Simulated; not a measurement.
**GaN (F-43m): Sb_N, q = 0**

Wanted: the geometry of Sb_N at charge 0 in GaN (F-43m), and the states that it brings. We take a cell of 54 host atoms with 1 N taken out and 1 Sb put in.

Main program and level: unnamed code; plane-wave PAW DFT, r2SCAN; relaxation and single points of a defect supercell.

## 1. The starting structure

The cell holds 54 atoms: 27 Ga, 26 N and 1 Sb. Cell: a = 9.542 Å, b = 9.542 Å, c = 9.542 Å, α = 60.0°, β = 60.0°, γ = 60.0°. It derives from GaN (space group F-43m). Nearest the centre at fractional (0.417, 0.417, 0.417): Sb28 at 0.00 Å, Ga29 at 1.95 Å, Ga45 at 1.95 Å, Ga33 at 1.95 Å, Ga27 at 1.95 Å, N46 at 3.18 Å, N34 at 3.18 Å, N16 at 3.18 Å.

Coordinates:

```xyz
54
Lattice="0.0000 6.7473 6.7473 6.7473 0.0000 6.7473 6.7473 6.7473 0.0000" Properties=species:S:1:pos:R:3 pbc="T T T"
Ga    0.0000    0.0000    0.0000
N     1.1245    1.1245    1.1245
Ga    2.2491    2.2491    0.0000
N     3.3736    3.3736    1.1245
Ga    4.4982    4.4982    0.0000
N     5.6227    5.6227    1.1245
Ga    2.2491    0.0000    2.2491
N     3.3736    1.1245    3.3736
Ga    4.4982    2.2491    2.2491
N     5.6227    3.3736    3.3736
Ga    6.7473    4.4982    2.2491
N     7.8718    5.6227    3.3736
Ga    4.4982    0.0000    4.4982
N     5.6227    1.1245    5.6227
Ga    6.7473    2.2491    4.4982
N     7.8718    3.3736    5.6227
Ga    8.9964    4.4982    4.4982
N    10.1209    5.6227    5.6227
Ga    0.0000    2.2491    2.2491
N     1.1245    3.3736    3.3736
Ga    2.2491    4.4982    2.2491
N     3.3736    5.6227    3.3736
Ga    4.4982    6.7473    2.2491
N     5.6227    7.8718    3.3736
Ga    2.2491    2.2491    4.4982
N     3.3736    3.3736    5.6227
Ga    4.4982    4.4982    4.4982
Sb    5.6227    5.6227    5.6227
Ga    6.7473    6.7473    4.4982
N     7.8718    7.8718    5.6227
Ga    4.4982    2.2491    6.7473
N     5.6227    3.3736    7.8718
Ga    6.7473    4.4982    6.7473
N     7.8718    5.6227    7.8718
Ga    8.9964    6.7473    6.7473
N    10.1209    7.8718    7.8718
Ga    0.0000    4.4982    4.4982
N     1.1245    5.6227    5.6227
Ga    2.2491    6.7473    4.4982
N     3.3736    7.8718    5.6227
Ga    4.4982    8.9964    4.4982
N     5.6227   10.1209    5.6227
Ga    2.2491    4.4982    6.7473
N     3.3736    5.6227    7.8718
Ga    4.4982    6.7473    6.7473
N     5.6227    7.8718    7.8718
Ga    6.7473    8.9964    6.7473
N     7.8718   10.1209    7.8718
Ga    4.4982    4.4982    8.9964
N     5.6227    5.6227   10.1209
Ga    6.7473    6.7473    8.9964
N     7.8718    7.8718   10.1209
Ga    8.9964    8.9964    8.9964
N    10.1209   10.1209   10.1209
```

Known beforehand: the electronic dielectric constant, 6.00, and the static one, 10.56, computed on the host (DFPT, PBEsol, on the r2SCAN cell), and a cell off the functional's own equilibrium shifts the ionic part.

The cell's shortest repeat is 9.5 Å.

## 2. Relaxation, r2SCAN

Random displacements of about 0.05 Å break the site symmetry at the start, so that the relaxation can reach a distorted minimum if there is one. Forces are taken on a 2×2×2 shifted mesh.

q0.relax/input.yaml

```yaml
crystal:
  lattice:
    - [0.0, 6.74729083, 6.74729083]
    - [6.74729083, 0.0, 6.74729083]
    - [6.74729083, 6.74729083, 0.0]
  atoms:
    - { symbol: Ga, position: [0.0, 0.0, 0.0] }
    - { symbol: "N", position: [0.08333333, 0.08333333, 0.08333333] }
    - { symbol: Ga, position: [0.0, 0.0, 0.33333333] }
    - { symbol: "N", position: [0.08333333, 0.08333333, 0.41666667] }
    - { symbol: Ga, position: [0.0, 0.0, 0.66666667] }
    - { symbol: "N", position: [0.08333333, 0.08333333, 0.75] }
    - { symbol: Ga, position: [0.0, 0.33333333, 0.0] }
    - { symbol: "N", position: [0.08333333, 0.41666667, 0.08333333] }
    - { symbol: Ga, position: [0.0, 0.33333333, 0.33333333] }
    - { symbol: "N", position: [0.08333333, 0.41666667, 0.41666667] }
    - { symbol: Ga, position: [0.0, 0.33333333, 0.66666667] }
    - { symbol: "N", position: [0.08333333, 0.41666667, 0.75] }
    - { symbol: Ga, position: [0.0, 0.66666667, 0.0] }
    - { symbol: "N", position: [0.08333333, 0.75, 0.08333333] }
    - { symbol: Ga, position: [0.0, 0.66666667, 0.33333333] }
    - { symbol: "N", position: [0.08333333, 0.75, 0.41666667] }
    - { symbol: Ga, position: [0.0, 0.66666667, 0.66666667] }
    - { symbol: "N", position: [0.08333333, 0.75, 0.75] }
    - { symbol: Ga, position: [0.33333333, 0.0, 0.0] }
    - { symbol: "N", position: [0.41666667, 0.08333333, 0.08333333] }
    - { symbol: Ga, position: [0.33333333, 0.0, 0.33333333] }
    - { symbol: "N", position: [0.41666667, 0.08333333, 0.41666667] }
    - { symbol: Ga, position: [0.33333333, 0.0, 0.66666667] }
    - { symbol: "N", position: [0.41666667, 0.08333333, 0.75] }
    - { symbol: Ga, position: [0.33333333, 0.33333333, 0.0] }
    - { symbol: "N", position: [0.41666667, 0.41666667, 0.08333333] }
    - { symbol: Ga, position: [0.33333333, 0.33333333, 0.33333333] }
    - { symbol: Sb, position: [0.41666667, 0.41666667, 0.41666667] }
    - { symbol: Ga, position: [0.33333333, 0.33333333, 0.66666667] }
    - { symbol: "N", position: [0.41666667, 0.41666667, 0.75] }
    - { symbol: Ga, position: [0.33333333, 0.66666667, 0.0] }
    - { symbol: "N", position: [0.41666667, 0.75, 0.08333333] }
    - { symbol: Ga, position: [0.33333333, 0.66666667, 0.33333333] }
    - { symbol: "N", position: [0.41666667, 0.75, 0.41666667] }
    - { symbol: Ga, position: [0.33333333, 0.66666667, 0.66666667] }
    - { symbol: "N", position: [0.41666667, 0.75, 0.75] }
    - { symbol: Ga, position: [0.66666667, 0.0, 0.0] }
    - { symbol: "N", position: [0.75, 0.08333333, 0.08333333] }
    - { symbol: Ga, position: [0.66666667, 0.0, 0.33333333] }
    - { symbol: "N", position: [0.75, 0.08333333, 0.41666667] }
    - { symbol: Ga, position: [0.66666667, 0.0, 0.66666667] }
    - { symbol: "N", position: [0.75, 0.08333333, 0.75] }
    - { symbol: Ga, position: [0.66666667, 0.33333333, 0.0] }
    - { symbol: "N", position: [0.75, 0.41666667, 0.08333333] }
    - { symbol: Ga, position: [0.66666667, 0.33333333, 0.33333333] }
    - { symbol: "N", position: [0.75, 0.41666667, 0.41666667] }
    - { symbol: Ga, position: [0.66666667, 0.33333333, 0.66666667] }
    - { symbol: "N", position: [0.75, 0.41666667, 0.75] }
    - { symbol: Ga, position: [0.66666667, 0.66666667, 0.0] }
    - { symbol: "N", position: [0.75, 0.75, 0.08333333] }
    - { symbol: Ga, position: [0.66666667, 0.66666667, 0.33333333] }
    - { symbol: "N", position: [0.75, 0.75, 0.41666667] }
    - { symbol: Ga, position: [0.66666667, 0.66666667, 0.66666667] }
    - { symbol: "N", position: [0.75, 0.75, 0.75] }
  host:
    repeats: [3, 3, 3]
    atoms:
      - { symbol: Ga, position: [0.0, 0.0, 0.0] }
      - { symbol: "N", position: [0.25, 0.25, 0.25] }
basis:
  ecutwfc: 500
  xc_grid: 2
hamiltonian:
  xc: r2scan
  pseudopotentials: { kind: paw, paw: { folder: soft_1 } }
kpoints:
  mp_grid: { grid: [2, 2, 2], shift: [0.5, 0.5, 0.5] }
scf:
  occupations: { method: fixed }
  max_iter: 60
output:
  forces: true
  charged_corrections:
    epsilon: 6.0
    static_epsilon: 10.56
    defect_position: [0.416667, 0.416667, 0.416667]
relax:
  f_tol: 0.02
  max_steps: 80
  random_displacement: { amplitude: 0.05, seed: 7314 }
checkpoint:
  write: "../q0.relax.run"
  compress: false
  write_wavefunctions: true
  write_every: 100000
```

Launch:

```console
dft run input.yaml --threads 4 --pin off --max-ram 15073MiB --backend cpu --events-out ev --progress --plain --runs-dir out
```

Numbers of over 12 decimals in the logs are rounded to 6 here.

Output:

```text
[... repeated set-up lines and file paths are left out, and long positions are rounded to six places ...]
Engine: dft, aarch64-unknown-linux-gnu
Pseudopotentials: kind: paw
Pseudopotential: Ga, paw, valence charge 13, recommended cutoff 500 eV (meta_gga), soft_1/Ga.paw
Pseudopotential: N, paw, valence charge 5, recommended cutoff 500 eV (meta_gga), soft_1/N.paw
Pseudopotential: Sb, paw, valence charge 15, recommended cutoff 500 eV (meta_gga), soft_1/Sb.paw
Functional definition: r2SCAN
  parameter k0 = 0.174
  parameter k1 = 0.065
  parameter a1 = 4.9479
  exchange = r2scan_x(k0 = k0, k1 = k1, a1 = a1)
  correlation = r2scan_c
Crystal: 54 atoms, lattice volume = 614.353 Å³
Basis set: ecut = 500 eV, 15593 PW (Γ), exchange–correlation on 144×144×144 points (8 copies of the dense FFT grid, shifted against one another)
Bands: 302, of which v1, the nominal top of the filled ones, is band 248 counted from 1 (247 counted from 0)
Symmetry: 1 space group operations
k-points: 4 of 8 (time reversal used)
Non-local potential: Ga, projectors of the file, l = 0: 2, l = 1: 2, l = 2: 3, l = 3: 1
Non-local potential: N, projectors of the file, l = 0: 2, l = 1: 2, l = 2: 1
Non-local potential: Sb, projectors of the file, l = 0: 2, l = 1: 2, l = 2: 2, l = 3: 1
PAW form: soft (Blöchl's): semilocal exchange-correlation on the pseudo side does not see the compensation charge
PAW frozen core: Ga, regenerated for the run's functional (the file was generated under x = pbe(κ = 0.804, μ = 0.219515), c = pbe(β = 0.066725))
PAW frozen core: N, regenerated for the run's functional (the file was generated under x = pbe(κ = 0.804, μ = 0.219515), c = pbe(β = 0.066725))
PAW frozen core: Sb, regenerated for the run's functional (the file was generated under x = pbe(κ = 0.804, μ = 0.219515), c = pbe(β = 0.066725))
PAW one-centre angular grid: Ga, 590 points (default); XC on 160 Gauss nodes
PAW one-centre angular grid: N, 302 points (default); XC on 160 Gauss nodes
PAW one-centre angular grid: Sb, 590 points (default); XC on 160 Gauss nodes
Initial density: superposition of atomic densities (chi_scale 0.1, normalization cell, long waves kept (reshape's long-wave potential 0.29 eV rms))
Initial wavefunctions: pseudopotential atomic-orbital guess
Functional: x = r2scan, c = r2scan; τ floored in thin density (d = 2e-4 eV/Å³)
SCF iter   1: F=—  HF=-118869.928732 eV  |F-HF|=—  |Δ(HF+E_count)|=         —  Δρ=1.12e-1  dr2=6.57e1  dr2_τ=7.41e0  ethr=3.10e-3  ⟨swp⟩=5.0  Hψ=4173  notcnv=0  defer=206
preconditioner: auto → Resta (q_TF=auto, 2.633 Å⁻¹)  ε∞=4.3  [insulator: Δε(μ)=3.390 eV  Ē_g=18.292 eV  n_scr=168 (ndim 8)  ℏωp=33.4 eV  f_vac=0.000  ε∞_Penn≈4.3]
SCF iter   2: F=—  HF=-118857.124219 eV  |F-HF|=—  |Δ(HF+E_count)|=    1.28e1  Δρ=5.08e-2  dr2=1.06e1  dr2_τ=9.06e-1  ethr=3.10e-3  ⟨swp⟩=3.0  Hψ=2320  notcnv=0  defer=207
SCF iter   3: F=—  HF=-118857.784228 eV  |F-HF|=—  |Δ(HF+E_count)|=   6.60e-1  Δρ=1.71e-2  dr2=1.61e0  dr2_τ=1.17e-1  ethr=2.13e-3  ⟨swp⟩=3.0  Hψ=1360  notcnv=0  defer=207
SCF iter   4: F=—  HF=-118857.669438 eV  |F-HF|=—  |Δ(HF+E_count)|=   1.15e-1  Δρ=3.68e-3  dr2=5.90e-2  dr2_τ=2.94e-3  ethr=3.24e-4  ⟨swp⟩=2.2  Hψ=2244  notcnv=0  defer=206
SCF iter   5: F=—  HF=-118857.713339 eV  |F-HF|=—  |Δ(HF+E_count)|=   4.39e-2  Δρ=2.32e-3  dr2=2.00e-2  dr2_τ=7.50e-4  ethr=1.19e-5  ⟨swp⟩=3.0  Hψ=2018  notcnv=0  defer=208
SCF iter   6: F=—  HF=-118857.695892 eV  |F-HF|=—  |Δ(HF+E_count)|=   1.74e-2  Δρ=4.18e-4  dr2=1.09e-3  dr2_τ=4.26e-5  ethr=4.03e-6  ⟨swp⟩=2.0  Hψ=2012  notcnv=0  defer=208
SCF iter   7: F=—  HF=-118857.696029 eV  |F-HF|=—  |Δ(HF+E_count)|=   1.36e-4  Δρ=1.58e-4  dr2=1.15e-4  dr2_τ=1.49e-5  ethr=2.20e-7  ⟨swp⟩=2.0  Hψ=2204  notcnv=0  defer=207
SCF iter   8: F=—  HF=-118857.696065 eV  |F-HF|=—  |Δ(HF+E_count)|=   3.66e-5  Δρ=5.77e-5  dr2=1.72e-5  dr2_τ=2.37e-6  ethr=2.32e-8  ⟨swp⟩=2.0  Hψ=2004  notcnv=0  defer=208
SCF iter   9: F=-118857.696065 eV  HF=-118857.696066 eV  |F-HF|=1.29e-6  |Δ(HF+E_count)|=   1.27e-6  Δρ=2.40e-5  dr2=2.73e-6  dr2_τ=1.13e-7  ethr=2.02e-9  ⟨swp⟩=5.0  Hψ=4230  notcnv=0
SCF 1 converged in 9 iterations: F = -118857.696065 eV  dr2 = 2.73e-6
  greatest PAW one-centre occupation: 0.996 electrons in one spin orbital (limit 2), on the Ga atom at site 44 (counted from 0), in its partial waves of l = 2
relax step   1: F+E_penalty+E_count = -118857.69606516 eV  Δ(F+E_penalty+E_count) = +0.000e0 eV  max|allowed force component| = 1.030e1 eV/Å  Δτ_max = 0.0000 Å  (9 SCF iters, dr2 threshold 1.00e-5 eV, accepted)
[... the SCF cycles and remarks between the steps are left out from here to the last step ...]
relax step   2: F+E_penalty+E_count = -118866.26171919 eV  Δ(F+E_penalty+E_count) = -8.566e0 eV  max|allowed force component| = 3.861e0 eV/Å  Δτ_max = 0.1965 Å  (7 SCF iters, dr2 threshold 1.00e-4 eV, accepted)
relax step   3: F+E_penalty+E_count = -118869.04923515 eV  Δ(F+E_penalty+E_count) = -2.788e0 eV  max|allowed force component| = 3.944e-1 eV/Å  Δτ_max = 0.2000 Å  (7 SCF iters, dr2 threshold 1.00e-4 eV, accepted)
relax step   4: F+E_penalty+E_count = -118869.11799716 eV  Δ(F+E_penalty+E_count) = -6.876e-2 eV  max|allowed force component| = 6.754e-2 eV/Å  Δτ_max = 0.0301 Å  (6 SCF iters, dr2 threshold 9.72e-6 eV, accepted)
SCF iter   1: F=—  HF=-118869.119296 eV  |F-HF|=—  |Δ(HF+E_count)|=         —  Δρ=4.17e-4  dr2=5.00e-4  dr2_τ=1.63e-3  ethr=8.85e-7  ⟨swp⟩=4.0  Hψ=2756  notcnv=0  defer=208
SCF iter   2: F=—  HF=-118869.119750 eV  |F-HF|=—  |Δ(HF+E_count)|=   4.55e-4  Δρ=2.14e-4  dr2=1.11e-4  dr2_τ=1.84e-6  ethr=1.01e-7  ⟨swp⟩=2.0  Hψ=2298  notcnv=0  defer=208
SCF iter   3: F=—  HF=-118869.119747 eV  |F-HF|=—  |Δ(HF+E_count)|=   3.14e-6  Δρ=4.26e-5  dr2=1.07e-5  dr2_τ=1.34e-6  ethr=2.25e-8  ⟨swp⟩=2.0  Hψ=1975  notcnv=0  defer=196
SCF iter   4: F=—  HF=-118869.119708 eV  |F-HF|=—  |Δ(HF+E_count)|=   3.92e-5  Δρ=1.29e-5  dr2=9.83e-7  dr2_τ=1.10e-7  ethr=2.16e-9  ⟨swp⟩=2.0  Hψ=1984  notcnv=0  defer=196
SCF iter   5: F=—  HF=-118869.119708 eV  |F-HF|=—  |Δ(HF+E_count)|=   4.22e-7  Δρ=6.41e-6  dr2=2.66e-7  dr2_τ=1.10e-8  ethr=1.98e-10  ⟨swp⟩=2.0  Hψ=1973  notcnv=0  defer=196
SCF iter   6: F=-118869.119708 eV  HF=-118869.119709 eV  |F-HF|=3.53e-8  |Δ(HF+E_count)|=   1.98e-8  Δρ=2.47e-6  dr2=4.08e-8  dr2_τ=3.35e-9  ethr=2.02e-11  ⟨swp⟩=4.0  Hψ=4180  notcnv=0
SCF 5 converged in 6 iterations: F = -118869.119708 eV  dr2 = 4.08e-8
relax step   5: F+E_penalty+E_count = -118869.11970847 eV  Δ(F+E_penalty+E_count) = -1.711e-3 eV  max|allowed force component| = 1.088e-2 eV/Å  Δτ_max = 0.0033 Å  (6 SCF iters, accepted)
NSCF: frozen V_eff on 4 k-points
the band table was solved once a step of the walk had ended and its energy, with any forces and stress, was formed, with the checks that follow a solve (4778 applications of the Hamiltonian). They found nothing against the state; [...]
iter 1 solved again at ethr=8.24e-12 eV; its pass at ethr=3.10e-3 eV (dr2=4.09e-8 eV) is discarded
SCF iter   1: F=—  HF=-118869.119709 eV  |F-HF|=—  |Δ(HF+E_count)|=         —  Δρ=2.47e-6  dr2=4.08e-8  dr2_τ=3.34e-9  ethr=8.24e-12  ⟨swp⟩=1.0  Hψ=3364  notcnv=0
SCF iter   2: F=-118869.119708 eV  HF=-118869.119708 eV  |F-HF|=4.80e-10  |Δ(HF+E_count)|=   9.02e-9  Δρ=1.22e-6  dr2=1.26e-8  dr2_τ=3.54e-10  ethr=8.22e-12  ⟨swp⟩=4.0  Hψ=3679  notcnv=0
SCF 6 converged in 2 iterations: F = -118869.119708 eV  dr2 = 1.26e-8
NSCF: frozen V_eff on 4 k-points
the band table was solved once a step of the walk had ended and its energy, with any forces and stress, was formed, with the checks that follow a solve (3617 applications of the Hamiltonian). They found nothing against the state; [...]
SCF converged after 2 iterations
Free energy (F): -118869.119708 eV
Harris-Foulkes:  -118869.119708 eV  (|F-HF|=4.80e-10)
Internal energy: -118869.119708 eV  (E = F + TS)
E sigma→0 (E₀):  -118869.119708 eV
Fermi energy:    11.038871 eV
--- Per-component energies (eV) ---
  E_band       = -347.333080
  E_kinetic    = 6567.297520
  E_local      = -38921.578697  (includes V_loc(G=0)·N_el)
  E_nonlocal   = -1073.843075
  E_hartree    = 24619.208440
  E_xc         = -3175.027845
  E_vxc        = -3813.844420  (∫ρ·V_xc dr)
  E_paw        = -62253.746271  (= ΣΔE_a)
  E_vpaw       = -12551.704124  (= ΣTr[D̂ρ^β])
  E_aug_tail   = 0.000643  (compensation charges beyond the density's cutoff)
  E_vtau       = 207.923123  (kinetic-family band-sum trace: ∫τ·v_τ [+ j·A + Jᵃ·Aᵃ] dr)
  E_ewald      = -44613.535031
  E_core_change = -17.895392  (= ΣΔE_core)
  E_smearing   = -0.000000  (= −TS)
  E_closure    = 0.000000  (closes the sum)
  Σ components = -118869.119708   (vs F -118869.119708, Δ=0.00e0)
--- Forces (eV/Å), atoms counted from 1 ---
  atom   1  Ga     0.00261961    -0.00308811     0.00771255
  atom   2  N      0.00243426    -0.00226682    -0.00070863
  [... 9 atoms left out ...]
  atom  12  N      0.00045195    -0.00179772     0.00304835
  [... 3 atoms left out ...]
  atom  16  N      0.00290928    -0.00215313     0.00205399
  [... 10 atoms left out ...]
  atom  27  Ga     0.00546598    -0.00145663     0.01089807
  atom  28  Sb     0.00313981     0.00405252     0.00047547
  atom  29  Ga    -0.00552215    -0.00821948    -0.00123342
  atom  30  N      0.00267160     0.00539919     0.00099251
  [... 2 atoms left out ...]
  atom  33  Ga    -0.00750590     0.00961751    -0.00506316
  atom  34  N      0.00011754    -0.00192469     0.00047770
  [... 10 atoms left out ...]
  atom  45  Ga     0.00177327    -0.00985933    -0.00726417
  atom  46  N     -0.00008078     0.00474241    -0.00050308
  [... 8 atoms left out ...]
  max |Σ_I F_I| component: 5.54e-3 eV/Å
--- Band table (eV) ---
  k-point 0: bands = ["-16.9742", "-16.9723", "-16.9722", "-16.8910", [... 294 left out ...] "19.5088", "19.5102", "19.8307", "20.3749"]
  k-point 1: bands = ["-16.9742", "-16.9723", "-16.9722", "-16.8910", [... 294 left out ...] "19.1801", "19.3505", "19.5229", "19.7786"]
  [... further k-points left out ...]
--- Relaxed structure (5 steps of the walk, 5 accepted, 0 SCFs on fresh bases) ---
  F+E_penalty+E_count = -118869.11970847 eV   max|allowed force component| = 1.088e-2 eV/Å
  atoms:
    - { symbol: Ga, position: [-0.000362, 0.000199, -0.000741] }
    - { symbol: N, position: [0.083115, 0.083780, 0.082735] }
    [... 9 atoms left out ...]
    - { symbol: N, position: [0.073555, 0.417838, 0.757007] }
    [... 3 atoms left out ...]
    - { symbol: N, position: [0.073443, 0.758127, 0.416807] }
    [... 10 atoms left out ...]
    - { symbol: Ga, position: [0.317113, 0.317618, 0.316701] }
    - { symbol: Sb, position: [0.416359, 0.417160, 0.415768] }
    - { symbol: Ga, position: [0.317147, 0.317781, 0.713616] }
    - { symbol: N, position: [0.417232, 0.417871, 0.756976] }
    [... 2 atoms left out ...]
    - { symbol: Ga, position: [0.316951, 0.715001, 0.316533] }
    - { symbol: N, position: [0.417212, 0.758049, 0.416791] }
    [... 10 atoms left out ...]
    - { symbol: Ga, position: [0.714201, 0.317726, 0.316635] }
    - { symbol: N, position: [0.757434, 0.417848, 0.416812] }
    [... 8 atoms left out ...]
```

Wall time 5.7 min (4 threads of Arm Neoverse V1, shared host); peak memory 5.4 GiB.

The steps of the relaxation:

```
step  energy less that of the first step (eV)  largest force component (eV/Å)
   1                                   0.0000                         10.3004
   2                                  -8.5657                          3.8610
   3                                 -11.3532                          0.3944
   4                                 -11.4219                          0.0675
   5                                 -11.4236                          0.0109
```

The atoms that moved most (Å, from the sites as typed, ahead of the random displacement, the mean shift of all atoms taken out):

```
atom      dx      dy      dz  length
Ga33   0.216  -0.217   0.216   0.374
Ga45  -0.215   0.215   0.215   0.373
Ga27  -0.215  -0.214  -0.216   0.373
Ga29   0.215   0.215  -0.214   0.372
 N32  -0.012  -0.059   0.059   0.084
 N16   0.059  -0.059  -0.012   0.084
 N44  -0.058  -0.012   0.058   0.083
 N46   0.012   0.058   0.058   0.083
```

The largest force component ends at 0.0109 eV/Å, within the tolerance of 0.02 eV/Å. The energy fell by 11.42 eV, counted from the randomly displaced start.

Neighbours of Sb28 at the end:

```
atom  distance (Å)
Ga33         2.321
Ga45         2.321
Ga29         2.321
Ga27         2.321
 N34         3.262
 N26         3.262
 N44         3.263
 N32         3.263
 N10         3.263
 N46         3.263
 N16         3.263
 N30         3.263
 N40         3.263
 N12         3.264
 N22         3.264
 N24         3.264
```

[end of part 1 of 2]

[Logs are printed without paths, hosts, clocks, repeated set-up lines and the standing remarks that a program may print on its own settings, such as how far it seeks lower states.]

[Hosts, paths, dates, database ids (printed as entryN), source tags and the programs' standing remarks are cut or masked in the printed files.]

[A defect's name tells the site on which it was built; relaxed atoms can leave that site.]

[For some hosts the program warned that the k-mesh of the response run may be too coarse for force constants and the static dielectric constant; such warnings are not shown here.]
